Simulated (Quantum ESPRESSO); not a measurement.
# Angle-resolved view of bilayer GeS, part 3 of 10

Wanted: the bands by layer, the work function or ionisation potential, and valence spectra of bilayer GeS.

Quantum ESPRESSO 7.5; DFT, PBEsol, plane waves, ultrasoft GBRV pseudopotentials, scalar-relativistic (the session's first sound run).

So far, gap on the k-mesh (eV): step 2 (the crystal that the slab is cut from: self-consistent run) 1.05.

**4. Projected DOS and spectra**

projwfc.x splits the states by atom and shell, which the spectra need, since each shell has its own cross section.

projwfc.in

```
&projwfc
  prefix = 'pes'
  outdir = './tmp'
  filpdos = 'pes'
  ngauss = 0
  degauss = 0.00735
  DeltaE = 0.05
  Emin = -22.13
  Emax = 19.87
/
```

On the command line:

```
OMP_NUM_THREADS=1 mpirun -n 4 projwfc.x -nk 4 -in projwfc.in > projwfc.out
```

The program printed:

```text
[banner, memory and clock lines left out]
Program PROJWFC v.7.5 starts

          URL

     ./tmp/pes.save/

     IMPORTANT: XC functional enforced from input :
     Exchange-correlation= PBESOL
                           (   1   4  10   8   0   0   0)
     Any further DFT definition will be discarded
     Please, verify this is what you really want

     G-vector sticks info

     Check: negative core charge=   -0.000001

     Gaussian broadening (read from input): ngauss,degauss=   0    0.007350

     Calling projwave ....

  Problem Sizes
  natomwfc =           52
  nbnd     =           52
  nkstot   =           90
  npwx     =         4784
  nkb      =          144

     Atomic states used for projection
     (read from pseudopotential files):

     state #   1: atom   1 (Ge ), wfc  1 (l=2 m= 1)
     state #   2: atom   1 (Ge ), wfc  1 (l=2 m= 2)
     state #   3: atom   1 (Ge ), wfc  1 (l=2 m= 3)
     state #   4: atom   1 (Ge ), wfc  1 (l=2 m= 4)
     state #   5: atom   1 (Ge ), wfc  1 (l=2 m= 5)
     state #   6: atom   1 (Ge ), wfc  2 (l=0 m= 1)
     state #   7: atom   1 (Ge ), wfc  3 (l=1 m= 1)
     state #   8: atom   1 (Ge ), wfc  3 (l=1 m= 2)
     state #   9: atom   1 (Ge ), wfc  3 (l=1 m= 3)
     state #  10: atom   2 (Ge ), wfc  1 (l=2 m= 1)
     state #  11: atom   2 (Ge ), wfc  1 (l=2 m= 2)
     state #  12: atom   2 (Ge ), wfc  1 (l=2 m= 3)
     state #  13: atom   2 (Ge ), wfc  1 (l=2 m= 4)
     state #  14: atom   2 (Ge ), wfc  1 (l=2 m= 5)
     state #  15: atom   2 (Ge ), wfc  2 (l=0 m= 1)
     state #  16: atom   2 (Ge ), wfc  3 (l=1 m= 1)
[...]
state #  29: atom   4 (Ge ), wfc  1 (l=2 m= 2)
     state #  30: atom   4 (Ge ), wfc  1 (l=2 m= 3)
     state #  31: atom   4 (Ge ), wfc  1 (l=2 m= 4)
     state #  32: atom   4 (Ge ), wfc  1 (l=2 m= 5)
     state #  33: atom   4 (Ge ), wfc  2 (l=0 m= 1)
     state #  34: atom   4 (Ge ), wfc  3 (l=1 m= 1)
     state #  35: atom   4 (Ge ), wfc  3 (l=1 m= 2)
     state #  36: atom   4 (Ge ), wfc  3 (l=1 m= 3)
     state #  37: atom   5 (S  ), wfc  1 (l=0 m= 1)
     state #  38: atom   5 (S  ), wfc  2 (l=1 m= 1)
     state #  39: atom   5 (S  ), wfc  2 (l=1 m= 2)
     state #  40: atom   5 (S  ), wfc  2 (l=1 m= 3)
     state #  41: atom   6 (S  ), wfc  1 (l=0 m= 1)
     state #  42: atom   6 (S  ), wfc  2 (l=1 m= 1)
     state #  43: atom   6 (S  ), wfc  2 (l=1 m= 2)
     state #  44: atom   6 (S  ), wfc  2 (l=1 m= 3)
     state #  45: atom   7 (S  ), wfc  1 (l=0 m= 1)
     state #  46: atom   7 (S  ), wfc  2 (l=1 m= 1)
     state #  47: atom   7 (S  ), wfc  2 (l=1 m= 2)
     state #  48: atom   7 (S  ), wfc  2 (l=1 m= 3)
     state #  49: atom   8 (S  ), wfc  1 (l=0 m= 1)
     state #  50: atom   8 (S  ), wfc  2 (l=1 m= 1)
     state #  51: atom   8 (S  ), wfc  2 (l=1 m= 2)
     state #  52: atom   8 (S  ), wfc  2 (l=1 m= 3)

 k =   0.0000000000  0.0000000000  0.0000000000
==== e(   1) =   -16.97646 eV ====
     psi = 0.190*[#   4]+0.190*[#  13]+0.190*[#  22]+0.190*[#  31]+0.050*[#   2]
          +0.050*[#  11]+0.050*[#  20]+0.050*[#  29]+0.009*[#   1]+0.009*[#  10]
          +0.009*[#  19]+0.009*[#  28]
    |psi|^2 = 1.000
==== e(   2) =   -16.97168 eV ====
     psi = 0.160*[#   4]+0.160*[#  13]+0.160*[#  22]+0.160*[#  31]+0.065*[#   2]
          +0.065*[#  11]+0.065*[#  20]+0.065*[#  29]+0.025*[#   1]+0.025*[#  10]
          +0.025*[#  19]+0.025*[#  28]
    |psi|^2 = 1.000
==== e(   3) =   -16.96793 eV ====
     psi = 0.186*[#   4]+0.186*[#  13]+0.186*[#  22]+0.186*[#  31]+0.038*[#   2]
          +0.038*[#  11]+0.038*[#  20]+0.038*[#  29]+0.025*[#   1]+0.025*[#  10]
          +0.025*[#  19]+0.025*[#  28]
    |psi|^2 = 1.000
==== e(   4) =   -16.96448 eV ====
     psi = 0.149*[#   4]+0.149*[#  13]+0.149*[#  22]+0.149*[#  31]+0.053*[#   2]
          +0.053*[#  11]+0.053*[#  20]+0.053*[#  29]+0.047*[#   1]+0.047*[#  10]
          +0.047*[#  19]+0.047*[#  28]
    |psi|^2 = 1.000
==== e(   5) =   -16.96388 eV ====
     psi = 0.217*[#   3]+0.217*[#  12]+0.217*[#  21]+0.217*[#  30]+0.033*[#   5]
          +0.033*[#  14]+0.033*[#  23]+0.033*[#  32]
    |psi|^2 = 1.000
==== e(   6) =   -16.96218 eV ====
     psi = 0.218*[#   3]+0.218*[#  12]+0.218*[#  21]+0.218*[#  30]+0.031*[#   5]
          +0.031*[#  14]+0.031*[#  23]+0.031*[#  32]
    |psi|^2 = 1.000
==== e(   7) =   -16.96146 eV ====
     psi = 0.209*[#   3]+0.209*[#  12]+0.209*[#  21]+0.209*[#  30]+0.041*[#   5]
          +0.041*[#  14]+0.041*[#  23]+0.041*[#  32]
    |psi|^2 = 1.000
==== e(   8) =   -16.95975 eV ====
     psi = 0.205*[#   3]+0.205*[#  12]+0.205*[#  21]+0.205*[#  30]+0.045*[#   5]
          +0.045*[#  14]+0.045*[#  23]+0.045*[#  32]
    |psi|^2 = 1.000
==== e(   9) =   -16.93967 eV ====
     psi = 0.210*[#   1]+0.210*[#  10]+0.210*[#  19]+0.210*[#  28]+0.039*[#   4]
          +0.039*[#  13]+0.039*[#  22]+0.039*[#  31]
    |psi|^2 = 1.000
==== e(  10) =   -16.93902 eV ====
     psi = 0.240*[#   1]+0.240*[#  10]+0.240*[#  19]+0.240*[#  28]+0.005*[#   2]
          +0.005*[#  11]+0.005*[#  20]+0.005*[#  29]+0.005*[#   4]+0.005*[#  13]
          +0.005*[#  22]+0.005*[#  31]
    |psi|^2 = 1.000
==== e(  11) =   -16.93606 eV ====
     psi = 0.205*[#   5]+0.205*[#  14]+0.205*[#  23]+0.205*[#  32]+0.044*[#   3]
          +0.044*[#  12]+0.044*[#  21]+0.044*[#  30]
    |psi|^2 = 1.000
==== e(  12) =   -16.93289 eV ====
     psi = 0.187*[#   1]+0.187*[#  10]+0.187*[#  19]+0.187*[#  28]+0.063*[#   4]
          +0.063*[#  13]+0.063*[#  22]+0.063*[#  31]
    |psi|^2 = 1.000
==== e(  13) =   -16.93261 eV ====
     psi = 0.224*[#   1]+0.224*[#  10]+0.224*[#  19]+0.224*[#  28]+0.017*[#   4]
          +0.017*[#  13]+0.017*[#  22]+0.017*[#  31]+0.009*[#   2]+0.009*[#  11]
          +0.009*[#  20]+0.009*[#  29]
    |psi|^2 = 1.000
==== e(  14) =   -16.93179 eV ====
     psi = 0.219*[#   5]+0.219*[#  14]+0.219*[#  23]+0.219*[#  32]+0.031*[#   3]
          +0.031*[#  12]+0.031*[#  21]+0.031*[#  30]
    |psi|^2 = 1.000
==== e(  15) =   -16.91834 eV ====
     psi = 0.209*[#   5]+0.209*[#  14]+0.209*[#  23]+0.209*[#  32]+0.041*[#   3]
          +0.041*[#  12]+0.041*[#  21]+0.041*[#  30]
    |psi|^2 = 1.000
==== e(  16) =   -16.91558 eV ====
     psi = 0.184*[#   2]+0.184*[#  11]+0.184*[#  20]+0.184*[#  29]+0.051*[#   4]
          +0.051*[#  13]+0.051*[#  22]+0.051*[#  31]+0.015*[#   1]+0.015*[#  10]
          +0.015*[#  19]+0.015*[#  28]
    |psi|^2 = 1.000
[...]
+0.054*[#  13]+0.054*[#  22]+0.054*[#  31]+0.001*[#   1]+0.001*[#  10]
          +0.001*[#  19]+0.001*[#  28]
[...]
+0.033*[#  12]+0.033*[#  21]+0.033*[#  30]
[...]
+0.037*[#  13]+0.037*[#  22]+0.037*[#  31]+0.016*[#   1]+0.016*[#  10]
          +0.016*[#  19]+0.016*[#  28]
[...]
+0.046*[#  13]+0.046*[#  22]+0.046*[#  31]
[...]
+0.081*[#  15]+0.081*[#  24]+0.081*[#  33]+0.005*[#   8]+0.005*[#  17]
          +0.005*[#  26]+0.005*[#  35]+0.002*[#   7]+0.002*[#  16]+0.002*[#  25]
          +0.002*[#  34]
[...]
+0.050*[#  15]+0.050*[#  24]+0.050*[#  33]+0.045*[#   8]+0.045*[#  17]
          +0.045*[#  26]+0.045*[#  35]+0.005*[#  39]+0.005*[#  43]+0.005*[#  47]
          +0.005*[#  51]+0.002*[#   7]+0.002*[#  16]+0.002*[#  25]+0.002*[#  34]

[...]
+0.032*[#  15]+0.032*[#  24]+0.032*[#  33]+0.024*[#   8]+0.024*[#  17]
          +0.024*[#  26]+0.024*[#  35]+0.010*[#   7]+0.010*[#  16]+0.010*[#  25]
[...]
+0.002*[#  38]+0.002*[#  42]+0.002*[#  46]+0.002*[#  50]
[...]
+0.001*[#  50]
[...]
+0.001*[#   8]+0.001*[#  17]+0.001*[#  26]+0.001*[#  35]
[...]
+0.003*[#  38]+0.003*[#  42]+0.003*[#  46]+0.003*[#  50]
[...]
+0.023*[#  50]
[...]
+0.015*[#  51]
[...]
+0.003*[#  37]+0.003*[#  41]+0.003*[#  45]+0.003*[#  49]
[...]
+0.069*[#  18]+0.069*[#  27]+0.069*[#  36]
[...]
+0.062*[#  18]+0.062*[#  27]+0.062*[#  36]
[...]
+0.054*[#  18]+0.054*[#  27]+0.054*[#  36]
[...]
+0.040*[#  18]+0.040*[#  27]+0.040*[#  36]
[...]
+0.019*[#  35]
[...]
+0.002*[#  39]+0.002*[#  43]+0.002*[#  47]+0.002*[#  51]
[...]
+0.006*[#  39]+0.006*[#  43]+0.006*[#  47]+0.006*[#  51]
[...]
+0.001*[#  34]
[...]
+0.054*[#  44]+0.054*[#  48]+0.054*[#  52]
[...]
+0.001*[#   6]+0.001*[#  15]+0.001*[#  24]+0.001*[#  33]
[...]
+0.002*[#  38]+0.002*[#  42]+0.002*[#  46]+0.002*[#  50]
[...]
k =   0.0000000000  0.0000000000  0.3047511049
[...]
+0.010*[#  19]+0.010*[#  28]
[...]
+0.025*[#  19]+0.025*[#  28]
[...]
+0.024*[#  19]+0.024*[#  28]
[...]
+0.045*[#  19]+0.045*[#  28]
[...]
+0.006*[#  20]+0.006*[#  29]
[...]
+0.002*[#  20]+0.002*[#  29]
[...]
+0.007*[#  20]+0.007*[#  29]
[...]
+0.002*[#  38]+0.002*[#  42]+0.002*[#  46]+0.002*[#  50]
[...]
+0.002*[#  38]+0.002*[#  42]+0.002*[#  46]+0.002*[#  50]
[...]
+0.004*[#   8]+0.004*[#  17]+0.004*[#  26]+0.004*[#  35]
[...]
+0.001*[#  39]+0.001*[#  43]+0.001*[#  47]+0.001*[#  51]
[...]
+0.008*[#   7]+0.008*[#  16]+0.008*[#  25]+0.008*[#  34]
[...]
+0.006*[#   7]+0.006*[#  16]+0.006*[#  25]+0.006*[#  34]
[...]
+0.002*[#   6]+0.002*[#  15]+0.002*[#  24]+0.002*[#  33]
[...]
+0.003*[#  37]+0.003*[#  41]+0.003*[#  45]+0.003*[#  49]
[...]
k =   0.0000000000  0.0000000000  0.6095022098
[...]
k =   0.0000000000  0.0000000000  0.9142533147
[...]
k =   0.0000000000  0.0000000000 -1.2190044196
[...]
+0.044*[#  44]+0.044*[#  48]+0.044*[#  52]
[...]
+0.040*[#  44]+0.040*[#  48]+0.040*[#  52]
[...]
+0.040*[#  44]+0.040*[#  48]+0.040*[#  52]
[...]
k =   0.0000000000  0.2874657159  0.0000000000
[...]
+0.004*[#  30]
[...]
+0.003*[#  30]
[...]
+0.001*[#  29]
[...]
+0.003*[#  29]
[...]
+0.002*[#  40]+0.002*[#  44]+0.002*[#  48]+0.002*[#  52]
[...]
+0.002*[#   7]+0.002*[#  16]+0.002*[#  25]+0.002*[#  34]
[...]
+0.001*[#  42]+0.001*[#  46]+0.001*[#  50]
[...]
+0.004*[#   7]+0.004*[#  16]+0.004*[#  25]+0.004*[#  34]
[...]
+0.008*[#   8]+0.008*[#  17]+0.008*[#  26]+0.008*[#  35]
[...]
+0.003*[#  40]+0.003*[#  44]+0.003*[#  48]+0.003*[#  52]
[...]
+0.004*[#   9]+0.004*[#  18]+0.004*[#  27]+0.004*[#  36]
[...]
+0.006*[#  40]+0.006*[#  44]+0.006*[#  48]+0.006*[#  52]
[...]
+0.015*[#  51]
[...]
+0.002*[#  41]+0.002*[#  45]+0.002*[#  49]
[...]
+0.001*[#  41]+0.001*[#  45]+0.001*[#  49]
[...]
+0.002*[#  17]+0.002*[#  26]+0.002*[#  35]
[...]
+0.001*[#  16]+0.001*[#  25]+0.001*[#  34]
[...]
+0.001*[#  37]+0.001*[#  41]+0.001*[#  45]+0.001*[#  49]
[...]
==== e(  37) =    
[... cut ...]
9]+0.015*[#  28]+0.010*[#   5]+0.010*[#  14]+0.010*[#  23]
[...]
==== e(  40) =     5.91798 eV ====
     psi = 0.054*[#   6]+0.054*[#  15]+0.054*[#  24]+0.054*[#  33]+0.053*[#  40]
[...]
+0.005*[#  45]+0.005*[#  49]
    |psi|^2 = 0.988
==== e(  41) =     9.26248 eV ====
     psi = 0.092*[#   9]+0.092*[#  18]+0.092*[#  27]+0.092*[#  36]+0.032*[#   7]
[...]
+0.009*[#  26]+0.009*[#  35]
    |psi|^2 = 0.916
==== e(  42) =     9.26248 eV ====
     psi = 0.092*[#   9]+0.092*[#  18]+0.092*[#  27]+0.092*[#  36]+0.032*[#   7]
[...]
+0.009*[#  26]+0.009*[#  35]
    |psi|^2 = 0.916
==== e(  43) =     9.26248 eV ====
     psi = 0.092*[#   9]+0.092*[#  18]+0.092*[#  27]+0.092*[#  36]+0.032*[#   7]
[...]
+0.009*[#  26]+0.009*[#  35]
    |psi|^2 = 0.916
==== e(  44) =     9.26248 eV ====
     psi = 0.092*[#   9]+0.092*[#  18]+0.092*[#  27]+0.092*[#  36]+0.032*[#   7]
[...]
+0.009*[#  26]+0.009*[#  35]
    |psi|^2 = 0.916
==== e(  45) =    10.72043 eV ====
     psi = 0.096*[#   7]+0.096*[#  16]+0.096*[#  25]+0.096*[#  34]+0.039*[#  40]
[...]
+0.004*[#  45]+0.004*[#  49]
    |psi|^2 = 0.877
==== e(  46) =    10.72043 eV ====
     psi = 0.096*[#   7]+0.096*[#  16]+0.096*[#  25]+0.096*[#  34]+0.039*[#  40]
[...]
+0.024*[#  35]+0.017*[#  39]+0.017*[#  43]+0.017*[#  47]+0.017*[#  51]
          +0.009*[#  38]+0.009*[#  42]+0.009*[#  46]+0.009*[#  50]+0.005*[#   6]
          +0.005*[#  15]+0.005*[#  24]+0.005*[#  33]+0.004*[#  37]+0.004*[#  41]
          +0.004*[#  45]+0.004*[#  49]
    |psi|^2 = 0.877
==== e(  47) =    10.72043 eV ====
     psi = 0.096*[#   7]+0.096*[#  16]+0.096*[#  25]+0.096*[#  34]+0.039*[#  40]
          +0.039*[#  44]+0.039*[#  48]+0.039*[#  52]+0.026*[#   9]+0.026*[#  18]
          +0.026*[#  27]+0.026*[#  36]+0.024*[#   8]+0.024*[#  17]+0.024*[#  26]
          +0.024*[#  35]+0.017*[#  39]+0.017*[#  43]+0.017*[#  47]+0.017*[#  51]
          +0.009*[#  38]+0.009*[#  42]+0.009*[#  46]+0.009*[#  50]+0.005*[#   6]
          +0.005*[#  15]+0.005*[#  24]+0.005*[#  33]+0.004*[#  37]+0.004*[#  41]
          +0.004*[#  45]+0.004*[#  49]
    |psi|^2 = 0.877
==== e(  48) =    10.720
```

Wall time 3.8 s (4 MPI ranks of Intel Xeon Platinum 8488C (Sapphire Rapids), shared host); 14 s of CPU time.

This step gave:

- zero of energy: valence-band maximum
- gap from the DOS mesh: 1.052 eV
- share of occupied states in no projected shell: 0.0035 of the occupied states in the window

Maxima picked by a test of local sharpness, so broad peaks and shoulders can be missing; peaks within 0.45 eV of a curve's cut are left out. Valence peaks, by row:

```
photon energy (eV)  binding energy (eV)  height (% of the maximum within 13 eV)  main shell  its share (%)
              21.2                 8.18                                   27.74        S 3p          88.33
              21.2                 3.63                                   86.73        S 3p          76.49
              21.2                 2.33                                     100        S 3p           83.3
              21.2                 1.13                                   74.58        S 3p          76.54
              40.8                12.68                                     100        S 3s          92.11
              40.8                 8.18                                   39.31       Ge 4s          56.88
              40.8                 6.18                                   13.02        S 3s          39.17
              40.8                 3.68                                   34.57        S 3p          60.35
              40.8                 2.33                                   38.35        S 3p          68.42
              40.8                 1.13                                   36.38        S 3p          49.42
              1487                12.68                                     100        S 3s          87.02
              1487                 8.18                                   58.47       Ge 4s           73.6
              1487                 6.18                                   16.98       Ge 4s          51.95
              1487                 4.63                                   28.73        S 3p          37.49
              1487                 3.68                                   34.47        S 3p          44.22
              1487                 2.73                                   36.03        S 3p          50.05
              1487                 2.28                                   36.77        S 3p          52.15
              1487                 1.13                                   42.65       Ge 4s          39.45
              5950                12.68                                     100        S 3s          87.01
              5950                 8.18                                   82.52       Ge 4s          88.46
              5950                 6.18                                   20.82       Ge 4s          71.88
              5950                 4.68                                   18.33       Ge 4s          39.96
              5950                 3.63                                    19.8       Ge 4p          34.99
              5950                 1.13                                    39.4       Ge 4s          72.43
```

Recipe: projected DOS times atomic cross section and asymmetry factor (linear light, 0° from the polarisation), occupied states only, a Lorentzian width of 0.1 eV growing by 0.03 eV per eV of binding energy, and a resolution of 0.2 eV. Curves are cut 10 eV under the photon energy, above any shell that the free atom's threshold puts out of reach, or at the lower edge of the window: 11.2 eV at 21.2 eV, 24.7 eV at 40.8 eV, 24.7 eV at 1486.7 eV and 24.7 eV at 5950 eV. Matrix elements of the solid and inelastic losses aren't modelled, nor non-dipole terms, which matter above 3 keV.

Share of each shell in the spectrum's area (%), by photon energy:

```csv
shell,21.2 eV,40.8 eV,1486.7 eV,5950 eV
Ge 3d,0.0,48.0,67.8,20.0
Ge 4s,0.0,8.9,9.6,40.3
Ge 4p,20.9,5.7,4.5,6.5
S 3s,0.0,23.3,12.3,30.4
S 3p,79.1,14.1,5.7,2.9
```

Cross sections used, in Mb an electron:

```csv
shell,21.2 eV,40.8 eV,1486.7 eV,5950 eV
Ge 3d,-,0.17,0.0019,1.0e-5
Ge 4s,0.0022,0.078,7.4e-4,4.3e-5
Ge 4p,0.73,0.064,3.6e-4,8.9e-6
S 3s,-,0.21,9.8e-4,3.4e-5
S 3p,1.1,0.14,2.5e-4,2.5e-6
```

(Continued in part 4 of 10.)

[Logs are printed without paths, hosts, clocks, repeated set-up lines and the standing remarks that a program may print on its own settings, such as how far it seeks lower states.]

[Hosts, paths, dates, database ids (printed as entryN), source tags and the programs' standing remarks are cut or masked in the printed files.]

[Maps of the electrostatic potential energy from the unnamed code leave out the sawtooth potential of an applied field or a dipole correction, so their vacuum need not be flat; work functions include it.]
